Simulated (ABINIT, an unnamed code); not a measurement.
# Excitons of CaO (Fm-3m): kernels and approximations, part 3 of 3

How far does the k mesh set the exciton binding of CaO (Fm-3m)?

ABINIT 10.8.3.22 (patched build) and the unnamed code; PBE and many-body steps on it, plane waves. Known limits of the many-body steps: not at the basis limit; coarse k mesh; bindings not settled in the k mesh.

So far. Step 12 (Empty states on the mesh, 8×8×8 mesh, 22 bands): On this mesh the gap is 3.691 eV.

## (14) Two recursion steps

Level of this step: Bethe-Salpeter equation on PBE with a scissors shift, plane waves, norm-conserving pseudopotentials (ABINIT).

run.abi reads:

```
acell 3*1.0 Angstrom
rprim 
  -0.000000000000 2.403555696000 2.403555696000
  2.403555696000 -0.000000000000 2.403555696000
  2.403555696000 2.403555696000 -0.000000000000
ntypat 2
znucl 20 8
natom 2
typat 1 2
xred 
  0.000000000000 0.000000000000 0.000000000000
  0.500000000000 0.500000000000 0.500000000000
pp_dirpath "pseudos"
pseudos "Ca.upf, O.upf"
ecut 36
ngkpt 4 4 4
nshiftk 1
shiftk 0 0 0
kptopt 1
chksymbreak 0
istwfk *1
occopt 1
irdwfk 1
optdriver 99
bs_calctype 1
mbpt_sciss 2.078 eV
bs_loband 6
nband 10
bs_exchange_term 1
bs_coulomb_term 11
bs_coupling 0
bs_algorithm 2
bs_freq_mesh 0 9 0.05 eV
zcut 0.15 eV
ecuteps 4
ecutwfn 18
inclvkb 2
irdscr 1
bs_haydock_niter 2
indata_prefix "in"
outdata_prefix "out"
tmpdata_prefix "tmp"
```

The run is started by

```bash
> abinit run.abi > log
```

Numbers of over 12 decimals in the logs are rounded to 6 here.

The program printed:

```text
.Version 10.8.3.22 of ABINIT. v10.8.2 released Aug 2026.

 Symmetries : space group Fm -3 m (#225); Bravais cF (face-center cubic)
[... echo of the input left out ...]
== DATASET  1 ==================================================================
-   mpi_nproc: 1, omp_nthreads: -1 (-1 if OMP is not activated)

--- !DatasetInfo
iteration_state: {dtset: 1, }
dimensions: {natom: 2, nkpt: 8, mband: 10, nsppol: 1, nspinor: 1, nspden: 1, mpw: 701, }
cutoff_energies: {ecut:  18.0, pawecutdg:  -1.0, }
electrons: {nelect:   1.60000000E+01, charge:   0.00000000E+00, occopt:   1.00000000E+00, tsmear:   1.00000000E-02, }

 Exciton: Calculation of dielectric properties by solving the Bethe-Salpeter equation
 in frequency domain and reciprocal space on a transitions basis set.
 Based on a program developed by L. Reining, V. Olevano, F. Sottile,
 S. Albrecht, and G. Onida. Incorporated in ABINIT by M. Giantomassi.

.Using double precision arithmetic ; gwpc =  8

[... cell and pseudopotentials left out ...]
--------------------------------------------------------------------------------

 ==== K-mesh for the wavefunctions ====
 Number of points in the irreducible wedge :     8
[... list of points left out ...]
 Together with 48 symmetry operations and time-reversal symmetry
 yields    64 points in the full Brillouin Zone.

 ==== Q-mesh for the screening function ====
 Number of points in the irreducible wedge :     8
[... list of points left out ...]
 Together with 48 symmetry operations and time-reversal symmetry
 yields    64 points in the full Brillouin Zone.

 vcoul_init : cutoff-mode = AUXILIARY_FUNCTION
 q-points for optical limit:   1
     1)      0.000010    0.000020    0.000030
 setmesh: FFT mesh size selected  =    18x   18x   18
[...]
q = (  0.834723  0.000000  0.000000) [r.l.u.]
 q = (  0.000000  0.834723  0.000000) [r.l.u.]
 q = (  0.000000  0.000000  0.834723) [r.l.u.]
 q = (  0.000000  0.722892  0.722892) [r.l.u.]
 q = (  0.722892  0.000000  0.722892) [r.l.u.]
 q = (  0.722892  0.722892  0.000000) [r.l.u.]
 Number of electrons calculated from density =   15.9899; Expected =   16.0000
 average of density, n =  0.085321
 r_s =    1.4091
 omega_plasma =   28.1763 [eV]

. Writing resonant excitonic Hamiltonian on file out_BSR; file size=   0.00 [Gb].
 Writing KS-RPA macroscopic dielectric function without local fields to file: out_RPA_NLF_MDF
 Writing GW-RPA macroscopic dielectric function without local fields to file: out_GW_NLF_MDF
 WARNING: Haydock algorithm did not converge within   2.00E-02 after 2 iterations.
 WARNING: Haydock algorithm did not converge within   2.00E-02 after 2 iterations.
 WARNING: Haydock algorithm did not converge within   2.00E-02 after 2 iterations.
 WARNING: Haydock algorithm did not converge within   2.00E-02 after 2 iterations.
 WARNING: Haydock algorithm did not converge within   2.00E-02 after 2 iterations.
 WARNING: Haydock algorithm did not converge within   2.00E-02 after 2 iterations.
 Writing EXC Macroscopic dielectric function to file: out_EXC_MDF

 Macroscopic dielectric function:
 omega [eV] <KS_RPA_nlf>  <GW_RPA_nlf>  <BSE>
   0.0000   2.4751   0.0000   2.0994   0.0000   1.0906   0.0000
   0.0500   2.4752   0.0007   2.0994   0.0003   1.0901  -0.0032
   0.1000   2.4756   0.0013   2.0995   0.0005   1.0885  -0.0063
[...]
0.4000   2.4822   0.0054   2.1020   0.0020   1.0567  -0.0262
   0.4500   2.4841   0.0060   2.1028   0.0023   1.0475  -0.0298

== END DATASET(S) ==============================================================
================================================================================

 -outvars: echo values of variables after computation  --------
           etotal      0.0000000000E+00
            nband          10
             nkpt           8
          spgroup         225
 [... the other variables as echoed above ...]

 Calculation completed.
```

The run ended normally, though the input holds a fault or crude settings.

The fault put into this input: two recursion steps.

## (15) The runs together

| run | mesh | transitions | broadening (eV) | direct gap (eV) | lowest state (eV) | binding (eV) | mesh cell's term (eV) | tallest peak (eV) | height |
| --- | --- | --- | --- | --- | --- | --- | --- | --- | --- |
| triplet (no exchange term) | 4×4×4 | 768 | 0.15 | 6.114 | 5.169 | 0.944 | 0.915 | - | - |
| beyond Tamm-Dancoff | 4×4×4 | 768 | 0.15 | 6.114 | 5.190 | 0.924 | 0.915 | 7.90 | 8.42 |
| RPA with local fields (no direct term) | 4×4×4 | 1152 | 0.15 | 6.114 | - | - | - | - | - |
| model screening | 4×4×4 | 1152 | 0.15 | 6.114 | - | - | 0.890 | 7.90 | 9.98 |
| denser, shifted k mesh (6×6×6) | 6×6×6 | 3888 | 0.15 | 6.160 | - | - | 0.594 | 7.00 | 6.41 |
| denser, shifted k mesh (8×8×8) | 8×8×8 | 6144 | 0.15 | 6.139 | - | - | 0.445 | 6.40 | 5.16 |

## (16) Results

| Quantity | Value |
| --- | --- |
| triplet (no exchange term) | lowest state 5.169 eV (not settled in the k mesh) |
| beyond Tamm-Dancoff | lowest state 5.190 eV (not settled in the k mesh) |
| RPA with local fields (no direct term) | - |
| model screening | tallest peak 7.9 eV |
| denser, shifted k mesh (6×6×6) | tallest peak 7.0 eV |
| denser, shifted k mesh (8×8×8) | tallest peak 6.4 eV |

On the 4×4×4 mesh the lowest exciton lies at 5.169 eV, 0.944 eV below the direct gap; one cell of the mesh carries a screened Coulomb term of 0.91 eV, so this binding is not shown settled. Beyond Tamm-Dancoff, against «triplet (no exchange term)»: the lowest state moves by +0.021 eV (keys changed: bs_exchange_term and bs_coupling). RPA with local fields (no direct term), against «triplet (no exchange term)»: the curve's highest value lies at the end of the range, so no peak is compared. Denser, shifted k mesh (6×6×6), against «model screening (4×4×4)»: the tallest peak goes from 7.90 eV to 7.00 eV (keys changed: ngkpt, shiftk, kptopt and ecuteps). Denser, shifted k mesh (8×8×8), against «denser, shifted k mesh (6×6×6)»: the tallest peak goes from 7.00 eV to 6.40 eV (keys changed: ngkpt, nband and the band window). For «beyond Tamm-Dancoff» the program prints the energy to 0.01 eV alone, so further digits and smaller shifts mean nothing. A rigid shift treats all transitions alike. In the G0W0 table the openings from the upper filled bands to the empty bands at the same k run from +1.30 to +3.29 eV (median +2.87), where the shift is +2.08 eV, so peaks stand off by such differences. Lines within a few meV of each other can be one level split by numerical noise, or distinct levels. Screening is static and electronic alone, and only transitions inside the band window count. The 4×4×4 mesh is coarse for this cell, which bears on the long-range parts of exchange and screening.

[Paths, hosts, dates, memory and timing lines, banners, echoed tables and standing remarks are left out of the program output.]

[Logs are printed without paths, hosts, clocks, repeated set-up lines and the standing remarks that a program may print on its own settings, such as how far it seeks lower states.]

[Runs of the session that timed out or met a known fault of the program may be left out.]

[Hosts, paths, dates, database ids (printed as entryN), source tags and the programs' standing remarks are cut or masked in the printed files.]

[G0W0 gaps are taken among the corrected bands and points alone; a level outside them can change the order at an edge.]

[Where the unnamed code stands beside ABINIT at settings called matched, ABINIT's density can come from a denser mesh and the files from another edition; pairs whose starting gaps differed by over 0.03 eV were left out, so agreement reads better than it is.]
